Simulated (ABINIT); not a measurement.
# LiF (P6_3mc): G0W0 in ABINIT against the plane-wave cutoff, part 2 of 2

How does the gap of LiF (P6_3mc) converge in the plane-wave cutoff?

ABINIT 10.8.3; LDA and many-body steps on it, plane waves. Known limits of the many-body steps: not at the basis limit; coarse k mesh.

So far. Step 5 (Empty states on the mesh, 3×3×2 mesh, 30 bands): On this mesh the gap is 7.628 eV. Step 6 (Screening, 3×3×2 mesh, 26 bands, screening to 106.1 eV): Local fields lower ε∞ by 3 %. On a Γ-centred mesh this coarse the value itself is usually too large, while a short band sum pulls it down.

## 8. Screening, 3×3×2 mesh, 26 bands, screening to 106.1 eV

This step: RPA screening on LDA, plane waves, norm-conserving pseudopotentials.

Contents of run.abi:

```
acell 3*1.0 Angstrom
rprim 
  3.060939817494 -0.000000000024 0.000000000000
  -1.530469908727 2.650851641417 0.000000000000
  0.000000000000 0.000000000000 4.807324570000
ntypat 2
znucl 3 9
natom 4
typat 1 1 2 2
xred 
  0.333333333333 0.666666666667 0.381154260000
  0.666666666667 0.333333333333 0.881154260000
  0.333333333333 0.666666666667 0.993843740000
  0.666666666667 0.333333333333 0.493843740000
pp_dirpath "pseudos"
pseudos "Li.upf, F.upf"
ecut 29
ngkpt 3 3 2
nshiftk 1
shiftk 0 0 0
kptopt 1
chksymbreak 0
istwfk *1
occopt 1
irdwfk 1
optdriver 3
nband 26
ecuteps 3.9
inclvkb 2
awtr 1
symchi 1
indata_prefix "in"
outdata_prefix "out"
tmpdata_prefix "tmp"
```

Started as:

```bash
$ OMP_NUM_THREADS=1 mpirun -n 4 abinit run.abi > log
```

Numbers of over 12 decimals in the logs are rounded to 6 here.

The log of the run:

```text
.Version 10.8.3 of ABINIT. v10.8.2 released Aug 2026.

 Symmetries : space group P6_3 m c (#186); Bravais hP (primitive hexag.)
[... echo of the input left out ...]
== DATASET  1 ==================================================================
-   mpi_nproc: 4, omp_nthreads: 1 (-1 if OMP is not activated)

--- !DatasetInfo
iteration_state: {dtset: 1, }
dimensions: {natom: 4, nkpt: 6, mband: 26, nsppol: 1, nspinor: 1, nspden: 1, mpw: 1972, }
cutoff_energies: {ecut:  29.0, pawecutdg:  -1.0, }
electrons: {nelect:   2.00000000E+01, charge:   0.00000000E+00, occopt:   1.00000000E+00, tsmear:   1.00000000E-02, }

 SCREENING: Calculation of the susceptibility and dielectric matrices

 Based on a program developped by R.W. Godby, V. Olevano, G. Onida, and L. Reining.
 Incorporated in ABINIT by V. Olevano, G.-M. Rignanese, and M. Torrent.
.Using double precision arithmetic ; gwpc =  8

[... cell and pseudopotentials left out ...]
--------------------------------------------------------------------------------

 ==== K-mesh for the wavefunctions ====
 Number of points in the irreducible wedge :     6
[... list of points left out ...]
 Together with 12 symmetry operations and time-reversal symmetry
 yields    18 points in the full Brillouin Zone.

 ==== Q-mesh for the screening function ====
 Number of points in the irreducible wedge :     6
[... list of points left out ...]
 Together with 12 symmetry operations and time-reversal symmetry
 yields    18 points in the full Brillouin Zone.

 setmesh: FFT mesh size selected  =    18x   18x   32
          total number of points  =        10368

 vcoul_init : cutoff-mode = AUXILIARY_FUNCTION
 q-points for optical limit:   1
     1)      0.000010    0.000020    0.000030

- screening: taking advantage of time-reversal symmetry
- Maximum band index for partially occupied states nbvw = 10
- Remaining bands to be divided among processors   nbcw = 16
- Number of bands treated by each node ~4

 Number of electrons calculated from density =   20.0000; Expected =   20.0000
 average of density, n =  0.075978
 r_s =    1.4647
 omega_plasma =   26.5889 [eV]

 calculating chi0 at frequencies [eV] :
  1    0.000000E+00    0.000000E+00
  2    0.000000E+00    2.658891E+01

--------------------------------------------------------------------------------
  q-point number  1        q = ( 0.000000, 0.000000, 0.000000) [r.l.u.]
--------------------------------------------------------------------------------
[... chi0 elements left out ...]
 For q-point:  0.000010 0.000020 0.000030
  dielectric constant =   1.8241
  dielectric constant without local fields =   1.8818

  Average fulfillment of the sum rule on Im[epsilon] for q-point    1 :     22.60  [%]
[... wings left out ...]
  q-point number  2        q = ( 0.333333, 0.000000, 0.000000) [r.l.u.]
--------------------------------------------------------------------------------
[... chi0 elements left out ...]
  Average fulfillment of the sum rule on Im[epsilon] for q-point    2 :     29.91  [%]

 [... 4 further q-points ...]
```

The job ended after 2 s (4 MPI ranks of Arm Neoverse V2, shared host; peak memory 0.09 GiB; 7.7 s of CPU time).

Numbers from this step:

```
ε∞ with local fields, on this mesh, along the program's q direction : 1.824
the same without local fields                                       : 1.882
plasma frequency                                                    : 26.59 eV
plane waves in the screening matrix                                 : 99
```

## 9. 29 Ha

The self-energy is evaluated for the states that the input lists, and the levels follow from it, in one-shot runs by the linearised quasiparticle equation.

This step: G0W0 on LDA, plane waves, norm-conserving pseudopotentials.

run.abi: that of step 8 with these lines changed.

```diff
@@ -25,8 +25,15 @@
 irdwfk 1
-optdriver 3
+optdriver 4
 nband 26
+gwcalctyp 0
+ecutsigx 29
+symsigma 1
+nkptgw 1
+kptgw 
+  0.0000000000 0.0000000000 0.0000000000
+bdgw 
+  8 12
 ecuteps 3.9
-inclvkb 2
-awtr 1
-symchi 1
+irdscr 1
+ppmodel 1
 indata_prefix "in"
```

The log of the run:

```text
.Version 10.8.3 of ABINIT. v10.8.2 released Aug 2026.

 Symmetries : space group P6_3 m c (#186); Bravais hP (primitive hexag.)
[... echo of the input left out ...]
== DATASET  1 ==================================================================
-   mpi_nproc: 4, omp_nthreads: 1 (-1 if OMP is not activated)

--- !DatasetInfo
iteration_state: {dtset: 1, }
dimensions: {natom: 4, nkpt: 6, mband: 26, nsppol: 1, nspinor: 1, nspden: 1, mpw: 1972, }
cutoff_energies: {ecut:  29.0, pawecutdg:  -1.0, }
electrons: {nelect:   2.00000000E+01, charge:   0.00000000E+00, occopt:   1.00000000E+00, tsmear:   1.00000000E-02, }

 SIGMA: Calculation of the GW corrections

 Based on a program developped by R.W. Godby, V. Olevano, G. Onida, and L. Reining.
 Incorporated in ABINIT by V. Olevano, G.-M. Rignanese, and M. Torrent.
.Using double precision arithmetic ; gwpc =  8

[... cell and pseudopotentials left out ...]
--------------------------------------------------------------------------------

 ==== K-mesh for the wavefunctions ====
 Number of points in the irreducible wedge :     6
[... list of points left out ...]
 Together with 12 symmetry operations and time-reversal symmetry
 yields    18 points in the full Brillouin Zone.

 ==== Q-mesh for screening function ====
 Number of points in the irreducible wedge :     6
[... list of points left out ...]
 Together with 12 symmetry operations and time-reversal symmetry
 yields    18 points in the full Brillouin Zone.

 vcoul_init : cutoff-mode = AUXILIARY_FUNCTION
 q-points for optical limit:   1
     1)      0.000010    0.000020    0.000030
 setmesh: FFT mesh size selected  =    27x   27x   48
          total number of points  =        34992

 Number of electrons calculated from density =   20.0000; Expected =   20.0000
[...]
number of q-points in IBZ                           6
 number of symmetry operations                      12
 number of k-points in BZ                           18
 number of q-points in BZ                           18
 number of frequencies for dSigma/dE                 9
 frequency step for dSigma/dE [eV]                0.25
 number of omega for Sigma on real axis              0
 max omega for Sigma on real axis  [eV]           0.00
 zcut for avoiding poles [eV]                     0.10

 EPSILON^-1 parameters (SCR file):
 dimension of the eps^-1 matrix on file             99
 dimension of the eps^-1 matrix used                99
 number of plane-waves for wavefunctions          1925
 number of bands                                    26
 number of q-points in IBZ                           6
 number of frequencies                               2
 number of real frequencies                          1
 number of imag frequencies                          1

 matrix elements of self-energy operator (all in [eV])

 Perturbative Calculation

--- !SelfEnergy_ee
iteration_state: {dtset: 1, }
kpoint     : [   0.000,    0.000,    0.000, ]
spin       : 1
KS_gap     :    7.618
QP_gap     :   12.429
Delta_QP_KS:    4.812
data: !SigmaeeData |
     Band     E0 <VxcDFT>   SigX SigC(E0)      Z dSigC/dE  Sig(E)    E-E0       E
        8  -2.897 -22.358 -30.035   4.757   0.825  -0.213 -24.766  -2.408  -5.305
        9  -2.897 -22.358 -30.035   4.757   0.825  -0.213 -24.766  -2.408  -5.305
       10  -2.747 -22.504 -30.117   4.762   0.824  -0.214 -24.852  -2.348  -5.095
       11   4.871  -9.833  -4.903  -2.195   0.901  -0.110  -7.369   2.463   7.334
       12   9.099 -12.221  -6.672  -2.057   0.885  -0.130  -9.130   3.090  12.190

== END DATASET(S) ==============================================================
================================================================================

 -outvars: echo values of variables after computation  --------
           etotal      0.0000000000E+00
            nband          26
             nkpt           6
          spgroup         186
 [... the other variables as echoed above ...]

 Calculation completed.
```

Run time: 1.7 s. Hardware: 4 MPI ranks; peak memory 0.09 GiB.

This step gave:

* G0W0 gap on the points computed: 12.43 eV
* starting gap on the mesh: 7.618 eV
* k of the valence top: 0, 0, 0
* k of the conduction bottom: 0, 0, 0
* Z at the valence top: 0.824
* Z at the conduction bottom: 0.901
* least direct G0W0 gap on the computed points: 12.43 eV

The gap on the mesh goes from 7.62 eV to 12.43 eV, a correction of +4.81 eV.

## 10. Screening, 3×3×2 mesh, 26 bands, screening to 106.1 eV

This step: RPA screening on LDA, plane waves, norm-conserving pseudopotentials.

run.abi: that of step 9 with these lines changed.

```diff
@@ -16,3 +16,3 @@
 pseudos "Li.upf, F.upf"
-ecut 29
+ecut 36
 ngkpt 3 3 2
@@ -25,15 +25,8 @@
 irdwfk 1
-optdriver 4
+optdriver 3
 nband 26
-gwcalctyp 0
-ecutsigx 29
-symsigma 1
-nkptgw 1
-kptgw 
-  0.0000000000 0.0000000000 0.0000000000
-bdgw 
-  8 12
 ecuteps 3.9
-irdscr 1
-ppmodel 1
+inclvkb 2
+awtr 1
+symchi 1
 indata_prefix "in"
```

The log of the run:

```text
.Version 10.8.3 of ABINIT. v10.8.2 released Aug 2026.

 Symmetries : space group P6_3 m c (#186); Bravais hP (primitive hexag.)
[... echo of the input left out ...]
== DATASET  1 ==================================================================
-   mpi_nproc: 4, omp_nthreads: 1 (-1 if OMP is not activated)

--- !DatasetInfo
iteration_state: {dtset: 1, }
dimensions: {natom: 4, nkpt: 6, mband: 26, nsppol: 1, nspinor: 1, nspden: 1, mpw: 2730, }
cutoff_energies: {ecut:  36.0, pawecutdg:  -1.0, }
[...]
--------------------------------------------------------------------------------
[... chi0 elements left out ...]
 For q-point:  0.000010 0.000020 0.000030
  dielectric constant =   1.8223
  dielectric constant without local fields =   1.8797

  Average fulfillment of the sum rule on Im[epsilon] for q-point    1 :     22.57  [%]
[... wings left out ...]
  q-point number  2        q = ( 0.333333, 0.000000, 0.000000) [r.l.u.]
--------------------------------------------------------------------------------
[... chi0 elements left out ...]
  Average fulfillment of the sum rule on Im[epsilon] for q-point    2 :     29.88  [%]

 [... 4 further q-points ...]
```

Run time: 2.3 s. Hardware: 4 MPI ranks; peak memory 0.1 GiB.

Numbers from this step:

- ε∞ with local fields, on this mesh, along the program's q direction: 1.822
- the same without local fields: 1.880
- plasma frequency: 26.59 eV
- plane waves in the screening matrix: 99

## 11. 36 Ha

This step: G0W0 on LDA, plane waves, norm-conserving pseudopotentials.

run.abi: that of step 10 with these lines changed.

```diff
@@ -25,8 +25,15 @@
 irdwfk 1
-optdriver 3
+optdriver 4
 nband 26
+gwcalctyp 0
+ecutsigx 36
+symsigma 1
+nkptgw 1
+kptgw 
+  0.0000000000 0.0000000000 0.0000000000
+bdgw 
+  8 12
 ecuteps 3.9
-inclvkb 2
-awtr 1
-symchi 1
+irdscr 1
+ppmodel 1
 indata_prefix "in"
```

The log of the run:

```text
.Version 10.8.3 of ABINIT. v10.8.2 released Aug 2026.

 Symmetries : space group P6_3 m c (#186); Bravais hP (primitive hexag.)
[... echo of the input left out ...]
== DATASET  1 ==================================================================
-   mpi_nproc: 4, omp_nthreads: 1 (-1 if OMP is not activated)

--- !DatasetInfo
iteration_state: {dtset: 1, }
dimensions: {natom: 4, nkpt: 6, mband: 26, nsppol: 1, nspinor: 1, nspden: 1, mpw: 2730, }
cutoff_energies: {ecut:  36.0, pawecutdg:  -1.0, }
[...]
10  -2.751 -22.530 -30.170   4.775   0.823  -0.215 -24.888  -2.359  -5.110
       11   4.878  -9.847  -4.920  -2.193   0.901  -0.110  -7.385   2.463   7.341
       12   9.090 -12.247  -6.707  -2.054   0.885  -0.130  -9.161   3.085  12.175

== END DATASET(S) ==============================================================
================================================================================

 -outvars: echo values of variables after computation  --------
           etotal      0.0000000000E+00
            nband          26
             nkpt           6
          spgroup         186
 [... the other variables as echoed above ...]

 Calculation completed.
```

Elapsed: 1.8 s, on 4 MPI ranks; peak memory 0.09 GiB.

Numbers from this step:

| Quantity | Value |
| --- | --- |
| G0W0 gap on the points computed | 12.45 eV |
| starting gap on the mesh | 7.629 eV |
| k of the valence top | 0, 0, 0 |
| k of the conduction bottom | 0, 0, 0 |
| least direct G0W0 gap on the computed points | 12.45 eV |

Against the run before, the gap moves by +0.022 eV.

## 12. Screening, 3×3×2 mesh, 26 bands, screening to 106.1 eV

This step: RPA screening on LDA, plane waves, norm-conserving pseudopotentials.

run.abi: that of step 11 with these lines changed.

```diff
@@ -16,3 +16,3 @@
 pseudos "Li.upf, F.upf"
-ecut 36
+ecut 45
 ngkpt 3 3 2
@@ -25,15 +25,8 @@
 irdwfk 1
-optdriver 4
+optdriver 3
 nband 26
-gwcalctyp 0
-ecutsigx 36
-symsigma 1
-nkptgw 1
-kptgw 
-  0.0000000000 0.0000000000 0.0000000000
-bdgw 
-  8 12
 ecuteps 3.9
-irdscr 1
-ppmodel 1
+inclvkb 2
+awtr 1
+symchi 1
 indata_prefix "in"
```

The log of the run:

```text
.Version 10.8.3 of ABINIT. v10.8.2 released Aug 2026.

 Symmetries : space group P6_3 m c (#186); Bravais hP (primitive hexag.)
[... echo of the input left out ...]
== DATASET  1 ==================================================================
-   mpi_nproc: 4, omp_nthreads: 1 (-1 if OMP is not activated)

--- !DatasetInfo
iteration_state: {dtset: 1, }
dimensions: {natom: 4, nkpt: 6, mband: 26, nsppol: 1, nspinor: 1, nspden: 1, mpw: 3807, }
cutoff_energies: {ecut:  45.0, pawecutdg:  -1.0, }
[...]
--------------------------------------------------------------------------------
[... chi0 elements left out ...]
 For q-point:  0.000010 0.000020 0.000030
  dielectric constant =   1.8224
  dielectric constant without local fields =   1.8797

  Average fulfillment of the sum rule on Im[epsilon] for q-point    1 :     22.57  [%]
[... wings left out ...]
  q-point number  2        q = ( 0.333333, 0.000000, 0.000000) [r.l.u.]
--------------------------------------------------------------------------------
[... chi0 elements left out ...]
  Average fulfillment of the sum rule on Im[epsilon] for q-point    2 :     29.88  [%]

 [... 4 further q-points ...]
```

Elapsed: 2.5 s, on 4 MPI ranks; peak memory 0.11 GiB; 9.6 s of CPU time.

Numbers from this step:

```
ε∞ with local fields, on this mesh, along the program's q direction : 1.822
the same without local fields                                       : 1.880
plasma frequency                                                    : 26.59 eV
plane waves in the screening matrix                                 : 99
```

## 13. 45 Ha

This step: G0W0 on LDA, plane waves, norm-conserving pseudopotentials.

run.abi: that of step 12 with these lines changed.

```diff
@@ -25,8 +25,15 @@
 irdwfk 1
-optdriver 3
+optdriver 4
 nband 26
+gwcalctyp 0
+ecutsigx 45
+symsigma 1
+nkptgw 1
+kptgw 
+  0.0000000000 0.0000000000 0.0000000000
+bdgw 
+  8 12
 ecuteps 3.9
-inclvkb 2
-awtr 1
-symchi 1
+irdscr 1
+ppmodel 1
 indata_prefix "in"
```

The log of the run:

```text
.Version 10.8.3 of ABINIT. v10.8.2 released Aug 2026.

 Symmetries : space group P6_3 m c (#186); Bravais hP (primitive hexag.)
[... echo of the input left out ...]
== DATASET  1 ==================================================================
-   mpi_nproc: 4, omp_nthreads: 1 (-1 if OMP is not activated)

--- !DatasetInfo
iteration_state: {dtset: 1, }
dimensions: {natom: 4, nkpt: 6, mband: 26, nsppol: 1, nspinor: 1, nspden: 1, mpw: 3807, }
cutoff_energies: {ecut:  45.0, pawecutdg:  -1.0, }
[...]
10  -2.750 -22.530 -30.178   4.776   0.823  -0.215 -24.894  -2.365  -5.115
       11   4.878  -9.848  -4.921  -2.193   0.901  -0.110  -7.386   2.463   7.341
       12   9.089 -12.248  -6.712  -2.054   0.885  -0.130  -9.166   3.082  12.172

== END DATASET(S) ==============================================================
================================================================================

 -outvars: echo values of variables after computation  --------
           etotal      0.0000000000E+00
            nband          26
             nkpt           6
          spgroup         186
 [... the other variables as echoed above ...]

 Calculation completed.
```

It took 1.9 s on 4 MPI ranks; peak memory 0.11 GiB; 7.3 s of CPU time.

This step gave:

```yaml
g0w0_gap_on_the_points_computed: 12.46 eV
starting_gap_on_the_mesh: 7.628 eV
k_of_the_valence_top: 0, 0, 0
k_of_the_conduction_bottom: 0, 0, 0
least_direct_g0w0_gap_on_the_computed_points: 12.46 eV
```

Against the run before, the gap moves by +0.005 eV.

## 14. Side by side

Times are wall times on 4 MPI ranks of Arm Neoverse V2, shared host, good to a factor of about two. A run's time includes the screening step that it read.

```tsv
run	mesh	bands	screening cutoff (eV)	DFT gap (eV)	gap on the mesh (eV)	direct (eV)	ε∞ used	time
22 Ha	3×3×2	26	106.1	7.560	12.329	12.329	1.84	3.6 s
29 Ha	3×3×2	26	106.1	7.618	12.429	12.429	1.82	3.7 s
36 Ha	3×3×2	26	106.1	7.629	12.451	12.451	1.82	4.1 s
45 Ha	3×3×2	26	106.1	7.628	12.456	12.456	1.82	4.4 s
```

## 15. What came out

| Property | Result |
| --- | --- |
| 22 Ha | 12.329 eV |
| 29 Ha | 12.429 eV |
| 36 Ha | 12.451 eV |
| 45 Ha | 12.456 eV |
| known limits | not at the basis limit; coarse k mesh |

The setting moved: plane-wave cutoff. From 22 Ha to 45 Ha the gap moves by +0.13 eV. It holds to 0.03 eV from 29 Ha on. Bands and screening cutoff are coupled, so a series along one setting does not show full convergence. Bands and cutoff are finite, so the gap is not at the basis limit. The miss can reach some tenths of an eV and take either sign; the mesh is an error of its own. In the G0W0 runs levels were corrected at 1 k point alone, so a gap called «on the mesh» is the least over those, and an edge elsewhere would be missed. The 3×3×2 mesh is coarse for this cell, which bears on the long-range parts of exchange and screening.

[Paths, hosts, dates, memory and timing lines, banners, echoed tables and standing remarks are left out of the program output.]

[Logs are printed without paths, hosts, clocks, repeated set-up lines and the standing remarks that a program may print on its own settings, such as how far it seeks lower states.]

[Runs of the session that timed out or met a known fault of the program may be left out.]

[Hosts, paths, dates, database ids (printed as entryN), source tags and the programs' standing remarks are cut or masked in the printed files.]

[G0W0 gaps are taken among the corrected bands and points alone; a level outside them can change the order at an edge.]

[Where the unnamed code stands beside ABINIT at settings called matched, ABINIT's density can come from a denser mesh and the files from another edition; pairs whose starting gaps differed by over 0.03 eV were left out, so agreement reads better than it is.]
